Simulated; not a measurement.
# Cd_i (6-fold void) in Na2CdCl4 (Pbam), charge 0

One charge state (0) of a self-interstitial in Na2CdCl4 (Pbam), run in a cell of 42 host atoms with 1 Cd put in.

Method: plane-wave PAW DFT, PBEsol; relaxation and single points of a defect supercell.

## 1. Starting point

The cell holds 43 atoms: 12 Na, 7 Cd and 24 Cl. Its edges and angles: a = 6.983 Å, b = 11.869 Å, c = 11.749 Å, α = 90.0°, β = 90.0°, γ = 90.0°. It derives from Na2CdCl4 (space group Pbam). Nearest the centre at fractional (0.484, 0.032, 0.667): Cd43 at 0.00 Å, Na31 at 2.70 Å, Na17 at 2.70 Å, Cl41 at 2.72 Å, Cl27 at 2.72 Å, Cl42 at 2.72 Å, Cl28 at 2.72 Å, Cl37 at 3.23 Å.

Coordinates:

```xyz
43
Lattice="6.9828 0.0000 0.0000 0.0000 11.8686 0.0000 0.0000 0.0000 11.7495" Properties=species:S:1:pos:R:3 pbc="T T T"
Na    0.6213    8.1039    1.9582
Na    6.3615    3.7647    1.9582
Na    2.8701    2.1696    1.9582
Na    4.1127    9.6990    1.9582
Cd    3.4914    5.9343    0.0000
Cd    0.0000    0.0000    0.0000
Cl    5.2065    6.4554    1.9582
Cl    1.7763    5.4132    1.9582
Cl    0.8727    2.4190    0.0000
Cl    6.1101    9.4496    0.0000
Cl    4.3642    3.5153    0.0000
Cl    2.6187    8.3533    0.0000
Cl    1.7151   11.3476    1.9582
Cl    5.2677    0.5211    1.9582
Na    0.6213    8.1039    5.8747
Na    6.3615    3.7647    5.8747
Na    2.8701    2.1696    5.8747
Na    4.1127    9.6990    5.8747
Cd    3.4914    5.9343    3.9165
Cd    0.0000    0.0000    3.9165
Cl    5.2065    6.4554    5.8747
Cl    1.7763    5.4132    5.8747
Cl    0.8727    2.4190    3.9165
Cl    6.1101    9.4496    3.9165
Cl    4.3642    3.5153    3.9165
Cl    2.6187    8.3533    3.9165
Cl    1.7151   11.3476    5.8747
Cl    5.2677    0.5211    5.8747
Na    0.6213    8.1039    9.7912
Na    6.3615    3.7647    9.7912
Na    2.8701    2.1696    9.7912
Na    4.1127    9.6990    9.7912
Cd    3.4914    5.9343    7.8330
Cd    0.0000    0.0000    7.8330
Cl    5.2065    6.4554    9.7912
Cl    1.7763    5.4132    9.7912
Cl    0.8727    2.4190    7.8330
Cl    6.1101    9.4496    7.8330
Cl    4.3642    3.5153    7.8330
Cl    2.6187    8.3533    7.8330
Cl    1.7151   11.3476    9.7912
Cl    5.2677    0.5211    9.7912
Cd    3.3798    0.3752    7.8330
```

Screening for the image-charge correction: ε∞ = (2.92, 3.06, 3.11), ε0 = (7.21, 10.01, 7.47), computed on the host (DFPT, PBEsol).

The cell's shortest repeat is 7.0 Å.

## 2. Geometry, PBEsol

Each atom starts 0.08 Å or so off its site in a random direction: a symmetric start keeps its symmetry, and would miss off-centre moves and Jahn–Teller distortions. Forces are taken at one point at (¼, ¼, ¼).

q0.relax/input.yaml

```yaml
crystal:
  lattice:
    - [6.98281772, 0.0, 0.0]
    - [0.0, 11.86862036, 0.0]
    - [0.0, 0.0, 3.91648983]
  atoms:
    - { symbol: Na, position: [0.08897747, 0.68280317, 0.5] }
    - { symbol: Na, position: [0.91102253, 0.31719683, 0.5] }
    - { symbol: Na, position: [0.41102253, 0.18280317, 0.5] }
    - { symbol: Na, position: [0.58897747, 0.81719683, 0.5] }
    - { symbol: Cd, position: [0.5, 0.5, 0.0] }
    - { symbol: Cd, position: [0.0, 0.0, 0.0] }
    - { symbol: Cl, position: [0.74561492, 0.54390282, 0.5] }
    - { symbol: Cl, position: [0.25438508, 0.45609718, 0.5] }
    - { symbol: Cl, position: [0.12498427, 0.20381616, 0.0] }
    - { symbol: Cl, position: [0.87501573, 0.79618384, 0.0] }
    - { symbol: Cl, position: [0.62498427, 0.29618384, 0.0] }
    - { symbol: Cl, position: [0.37501573, 0.70381616, 0.0] }
    - { symbol: Cl, position: [0.24561492, 0.95609718, 0.5] }
    - { symbol: Cl, position: [0.75438508, 0.04390282, 0.5] }
  supercell: [1, 1, 3]
  defects:
    - { interstitial: { symbol: Cd, position: [0.484014, 0.031612, 0.666667] } }
basis:
  ecutwfc: 420
  xc_grid: 2
hamiltonian:
  xc: pbesol
kpoints:
  mp_grid: { grid: [1, 1, 1], shift: [0.25, 0.25, 0.25] }
scf:
  occupations: { method: fixed }
  max_iter: 80
output:
  forces: true
  charged_corrections: { epsilon: [2.92, 3.06, 3.11], static_epsilon: [7.21, 10.01, 7.47] }
relax:
  f_tol: 0.02
  max_steps: 80
  random_displacement: { amplitude: 0.08, seed: 297 }
checkpoint:
  write: "../q0.relax.run"
  compress: false
  write_wavefunctions: true
  write_every: 100000
```

On the command line:

```sh
$ dft run input.yaml --threads 4 --pin off --max-ram 6594MiB --backend cpu --events-out ev --progress --plain --runs-dir out
```

Numbers of over 12 decimals in the logs are rounded to 6 here.

The log of the run:

```text
[... repeated set-up lines and file paths are left out, and long positions are rounded to six places ...]
Engine: dft, aarch64-unknown-linux-gnu
Pseudopotentials: kind: paw
Pseudopotential: Na, paw, valence charge 9, recommended cutoff 420 eV (normal), Na.paw
Pseudopotential: Cd, paw, valence charge 20, recommended cutoff 420 eV (normal), Cd.paw
Pseudopotential: Cl, paw, valence charge 7, recommended cutoff 420 eV (normal), Cl.paw
Functional definition: PBEsol
  exchange = pbesol_x
  correlation = pbesol_c
Crystal: 43 atoms, lattice volume = 973.754 Å³
Basis set: ecut = 420 eV, 19019 PW (Γ), exchange–correlation on 96×160×160 points (8 copies of the dense FFT grid, shifted against one another)
Bands: 251, of which v1, the nominal top of the filled ones, is band 208 counted from 1 (207 counted from 0)
Symmetry: 1 space group operations
k-points: 1
Non-local potential: Na, projectors of the file, l = 0: 3, l = 1: 2, l = 2: 1
Non-local potential: Cd, projectors of the file, l = 0: 3, l = 1: 2, l = 2: 2, l = 3: 1
Non-local potential: Cl, projectors of the file, l = 0: 2, l = 1: 2, l = 2: 2
PAW form: soft (Blöchl's): semilocal exchange-correlation on the pseudo side does not see the compensation charge
PAW frozen core: Na, regenerated for the run's functional, and the local potential with it (the file was generated under x = pbe(κ = 0.804, μ = 0.219515), c = pbe(β = 0.066725))
PAW frozen core: Cd, regenerated for the run's functional, and the local potential with it (the file was generated under x = pbe(κ = 0.804, μ = 0.219515), c = pbe(β = 0.066725))
PAW frozen core: Cl, regenerated for the run's functional, and the local potential with it (the file was generated under x = pbe(κ = 0.804, μ = 0.219515), c = pbe(β = 0.066725))
PAW one-centre angular grid: Na, 110 points (default); XC on 64 Gauss nodes
PAW one-centre angular grid: Cd, 590 points (default); XC on 64 Gauss nodes
PAW one-centre angular grid: Cl, 110 points (default); XC on 64 Gauss nodes
Initial density: superposition of atomic densities (neutral atoms: chi_scale 0, normalization atom), corrected by the library's trained network
Initial wavefunctions: pseudopotential atomic-orbital guess
Functional: x = pbesol(κ = 0.804, μ = 0.123457), c = pbesol(β = 0.046)
SCF iter   1: F=—  HF=-100518.069727 eV  |F-HF|=—  |Δ(HF+E_count)|=         —  Δρ=5.49e-3  dr2=7.49e-1  ethr=1.77e-3  ⟨swp⟩=5.0  Hψ=744  notcnv=0  defer=40
preconditioner: auto → Resta (q_TF=auto, 2.368 Å⁻¹)  ε∞=3.5  [insulator: Δε(μ)=1.788 eV  Ē_g=12.233 eV  n_scr=216 (ndim 8)  ℏωp=19.3 eV  f_vac=0.080  ε∞_Penn≈3.5]
SCF iter   2: F=—  HF=-100517.871388 eV  |F-HF|=—  |Δ(HF+E_count)|=   1.98e-1  Δρ=2.36e-3  dr2=1.57e-1  ethr=1.80e-4  ⟨swp⟩=3.0  Hψ=282  notcnv=0  defer=41
SCF iter   3: F=—  HF=-100517.822137 eV  |F-HF|=—  |Δ(HF+E_count)|=   4.93e-2  Δρ=6.98e-4  dr2=9.68e-3  ethr=3.78e-5  ⟨swp⟩=3.0  Hψ=297  notcnv=0  defer=41
SCF iter   4: F=—  HF=-100517.819905 eV  |F-HF|=—  |Δ(HF+E_count)|=   2.23e-3  Δρ=2.73e-4  dr2=9.58e-4  ethr=2.33e-6  ⟨swp⟩=3.0  Hψ=407  notcnv=0  defer=41
SCF iter   5: F=—  HF=-100517.819871 eV  |F-HF|=—  |Δ(HF+E_count)|=   3.40e-5  Δρ=1.14e-4  dr2=1.31e-4  ethr=2.30e-7  ⟨swp⟩=2.0  Hψ=417  notcnv=0  defer=41
SCF iter   6: F=—  HF=-100517.819891 eV  |F-HF|=—  |Δ(HF+E_count)|=   1.95e-5  Δρ=3.49e-5  dr2=1.56e-5  ethr=3.14e-8  ⟨swp⟩=2.0  Hψ=417  notcnv=0  defer=41
SCF iter   7: F=-100517.819897 eV  HF=-100517.819896 eV  |F-HF|=1.35e-6  |Δ(HF+E_count)|=   4.85e-6  Δρ=1.08e-5  dr2=1.68e-6  ethr=2.40e-9  ⟨swp⟩=4.0  Hψ=749  notcnv=0
SCF 1 converged in 7 iterations: F = -100517.819897 eV  dr2 = 1.68e-6
  greatest PAW one-centre occupation: 1.000 electrons in one spin orbital (limit 2), on the Cd atom at site 42 (counted from 0), in its partial waves of l = 0
relax step   1: F+E_penalty+E_count = -100517.81989722 eV  Δ(F+E_penalty+E_count) = +0.000e0 eV  max|allowed force component| = 1.019e0 eV/Å  Δτ_max = 0.0000 Å  (7 SCF iters, dr2 threshold 1.00e-5 eV, accepted)
[... the SCF cycles and remarks between the steps are left out from here to the last step ...]
relax step   2: F+E_penalty+E_count = -100518.86643989 eV  Δ(F+E_penalty+E_count) = -1.047e0 eV  max|allowed force component| = 3.364e-1 eV/Å  Δτ_max = 0.1985 Å  (5 SCF iters, dr2 threshold 6.49e-5 eV, accepted)
relax step   3: F+E_penalty+E_count = -100519.12505112 eV  Δ(F+E_penalty+E_count) = -2.586e-1 eV  max|allowed force component| = 1.375e-1 eV/Å  Δτ_max = 0.1453 Å  (7 SCF iters, dr2 threshold 7.07e-6 eV, accepted)
relax step   4: F+E_penalty+E_count = -100519.13113441 eV  Δ(F+E_penalty+E_count) = -6.083e-3 eV  max|allowed force component| = 2.414e-1 eV/Å  Δτ_max = 0.2000 Å  (7 SCF iters, dr2 threshold 2.06e-6 eV, accepted)
relax step   5: F+E_penalty+E_count = -100519.15478422 eV  Δ(F+E_penalty+E_count) = -2.365e-2 eV  max|allowed force component| = 1.357e-1 eV/Å  Δτ_max = 0.2000 Å  (6 SCF iters, dr2 threshold 9.73e-6 eV, accepted)
relax step   6: F+E_penalty+E_count = -100519.19070481 eV  Δ(F+E_penalty+E_count) = -3.592e-2 eV  max|allowed force component| = 2.310e-2 eV/Å  Δτ_max = 0.1045 Å  (6 SCF iters, dr2 threshold 5.82e-6 eV, accepted)
SCF iter   1: F=—  HF=-100519.203433 eV  |F-HF|=—  |Δ(HF+E_count)|=         —  Δρ=1.68e-3  dr2=2.00e-2  ethr=5.50e-5  ⟨swp⟩=5.0  Hψ=551  notcnv=0  defer=41
SCF iter   2: F=—  HF=-100519.197438 eV  |F-HF|=—  |Δ(HF+E_count)|=   6.00e-3  Δρ=8.64e-4  dr2=5.29e-3  ethr=4.81e-6  ⟨swp⟩=2.0  Hψ=284  notcnv=0  defer=41
SCF iter   3: F=—  HF=-100519.195198 eV  |F-HF|=—  |Δ(HF+E_count)|=   2.24e-3  Δρ=8.70e-5  dr2=1.12e-4  ethr=1.27e-6  ⟨swp⟩=2.0  Hψ=394  notcnv=0  defer=38
SCF iter   4: F=—  HF=-100519.195161 eV  |F-HF|=—  |Δ(HF+E_count)|=   3.69e-5  Δρ=2.96e-5  dr2=1.03e-5  ethr=2.70e-8  ⟨swp⟩=2.0  Hψ=394  notcnv=0  defer=36
SCF iter   5: F=—  HF=-100519.194893 eV  |F-HF|=—  |Δ(HF+E_count)|=   2.68e-4  Δρ=1.15e-5  dr2=1.69e-6  ethr=2.47e-9  ⟨swp⟩=2.0  Hψ=417  notcnv=0  defer=36
SCF iter   6: F=—  HF=-100519.194893 eV  |F-HF|=—  |Δ(HF+E_count)|=   2.87e-7  Δρ=3.49e-6  dr2=1.03e-7  ethr=4.05e-10  ⟨swp⟩=2.0  Hψ=417  notcnv=0  defer=36
SCF iter   7: F=-100519.194893 eV  HF=-100519.194893 eV  |F-HF|=3.67e-9  |Δ(HF+E_count)|=   5.27e-8  Δρ=1.34e-6  dr2=1.75e-8  ethr=2.40e-11  ⟨swp⟩=4.0  Hψ=749  notcnv=0
SCF 7 converged in 7 iterations: F = -100519.194893 eV  dr2 = 1.75e-8
relax step   7: F+E_penalty+E_count = -100519.19489302 eV  Δ(F+E_penalty+E_count) = -4.188e-3 eV  max|allowed force component| = 1.273e-2 eV/Å  Δτ_max = 0.0406 Å  (7 SCF iters, accepted)
NSCF: frozen V_eff on 1 k-points
the band table was solved once a step of the walk had ended and its energy, with any forces and stress, was formed, with the checks that follow a solve (1088 applications of the Hamiltonian). They found nothing against the state; [...]
SCF converged after 7 iterations
Free energy (F): -100519.194893 eV
Harris-Foulkes:  -100519.194893 eV  (|F-HF|=3.67e-9)
Internal energy: -100519.194893 eV  (E = F + TS)
E sigma→0 (E₀):  -100519.194893 eV
Fermi energy:    5.571724 eV
--- Per-component energies (eV) ---
  E_band       = -6594.375054
  E_kinetic    = 8861.533256
  E_local      = -51942.976232  (includes V_loc(G=0)·N_el)
  E_nonlocal   = 2352.296444
  E_hartree    = 21696.826375
  E_xc         = -4236.116568
  E_vxc        = -5061.137266  (∫ρ·V_xc dr)
  E_paw        = -46552.370461  (= ΣΔE_a)
  E_vpaw       = -4197.732735  (= ΣTr[D̂ρ^β])
  E_aug_tail   = 0.002132  (compensation charges beyond the density's cutoff)
  E_ewald      = -30703.322254
  E_core_change = 4.932414  (= ΣΔE_core)
  E_smearing   = -0.000000  (= −TS)
  E_closure    = 0.000000  (closes the sum)
  Σ components = -100519.194893   (vs F -100519.194893, Δ=0.00e0)
--- Forces (eV/Å), atoms counted from 1 ---
  atom   1  Na     0.00477014    -0.00679865     0.00135102
  atom   2  Na    -0.00358534     0.00578716    -0.00302263
  [... 14 atoms left out ...]
  atom  17  Na    -0.00252365     0.00966573    -0.00327947
  [... 9 atoms left out ...]
  atom  27  Cl    -0.00651638     0.00106144     0.00004612
  atom  28  Cl     0.00343023     0.00017205    -0.00606034
  [... 2 atoms left out ...]
  atom  31  Na    -0.00478096     0.01273256     0.00979503
  atom  32  Na     0.00213993    -0.01201094     0.00201734
  [... 4 atoms left out ...]
  atom  37  Cl     0.00669748    -0.00634130    -0.00053151
  [... 1 atom left out ...]
  atom  39  Cl     0.00356591    -0.00674712     0.00032594
  [... 1 atom left out ...]
  atom  41  Cl    -0.00755315     0.00320265    -0.00042094
  atom  42  Cl     0.00300343     0.00048024     0.00270384
  atom  43  Cd    -0.00236979    -0.00032331    -0.00192282
  max |Σ_I F_I| component: 2.44e-5 eV/Å
--- Band table (eV) ---
  k-point 0: bands = ["-96.9832", "-96.8654", "-96.8379", "-96.8359", [... 243 left out ...] "12.2001", "12.2185", "12.3930", "12.4170"]
--- Relaxed structure (7 steps of the walk, 7 accepted, 0 SCFs on fresh bases) ---
  F+E_penalty+E_count = -100519.19489302 eV   max|allowed force component| = 1.273e-2 eV/Å
  atoms:
    - { symbol: Na, position: [0.078201, 0.681118, 0.166488] }
    - { symbol: Na, position: [0.922038, 0.320643, 0.166653] }
    [... 14 atoms left out ...]
    - { symbol: Na, position: [0.409844, 0.207034, 0.495519] }
    [... 9 atoms left out ...]
    - { symbol: Cl, position: [0.221247, 0.936415, 0.488064] }
    - { symbol: Cl, position: [0.778388, 0.063713, 0.488078] }
    [... 2 atoms left out ...]
    - { symbol: Na, position: [0.410384, 0.206440, 0.837409] }
    - { symbol: Na, position: [0.588769, 0.798405, 0.838017] }
    [... 4 atoms left out ...]
    - { symbol: Cl, position: [0.130371, 0.202946, 0.666440] }
    [... 1 atom left out ...]
    - { symbol: Cl, position: [0.634944, 0.302364, 0.666433] }
    [... 1 atom left out ...]
    - { symbol: Cl, position: [0.222324, 0.937112, 0.845452] }
    - { symbol: Cl, position: [0.779504, 0.064386, 0.844731] }
    - { symbol: Cd, position: [0.499397, 0.003389, 0.666568] }
```

Wall time 58 s (4 threads of Arm Neoverse V2, shared host); peak memory 1.6 GiB; 3.6 min of CPU time.

The steps of the relaxation:

```csv
step,energy less that of the first step (eV),largest force component (eV/Å)
1,0.0000,1.0192
2,-1.0465,0.3364
3,-1.3052,0.1375
4,-1.3112,0.2414
5,-1.3349,0.1357
6,-1.3708,0.0231
7,-1.3750,0.0127
```

The atoms that moved most (Å, from the sites as typed, ahead of the random displacement, the mean shift of all atoms taken out):

```csv
atom,dx,dy,dz,length
Cd43,0.105,-0.341,0.000,0.357
Cl27,-0.173,-0.240,-0.139,0.327
Cl42,0.173,0.237,0.135,0.322
Cl41,-0.166,-0.232,0.144,0.319
Cl28,0.165,0.229,-0.139,0.314
Na17,-0.011,0.281,-0.052,0.286
Na31,-0.007,0.274,0.049,0.278
Na32,-0.004,-0.230,0.056,0.236
```

The largest force component ends at 0.0127 eV/Å, within the tolerance of 0.02 eV/Å. The energy fell by 1.37 eV, counted from the randomly displaced start.

Neighbours of Cd43 at the end:

```
atom  distance (Å)
Cl28         2.951
Cl42         2.955
Cl41         2.963
Cl27         2.967
Na31         3.197
Na17         3.205
Na18         3.218
Na32         3.220
```

[end of part 1 of 2]

[Logs are printed without paths, hosts, clocks, repeated set-up lines and the standing remarks that a program may print on its own settings, such as how far it seeks lower states.]

[Hosts, paths, dates, database ids (printed as entryN), source tags and the programs' standing remarks are cut or masked in the printed files.]

[A defect's name tells the site on which it was built; relaxed atoms can leave that site.]

[For some hosts the program warned that the k-mesh of the response run may be too coarse for force constants and the static dielectric constant; such warnings are not shown here.]
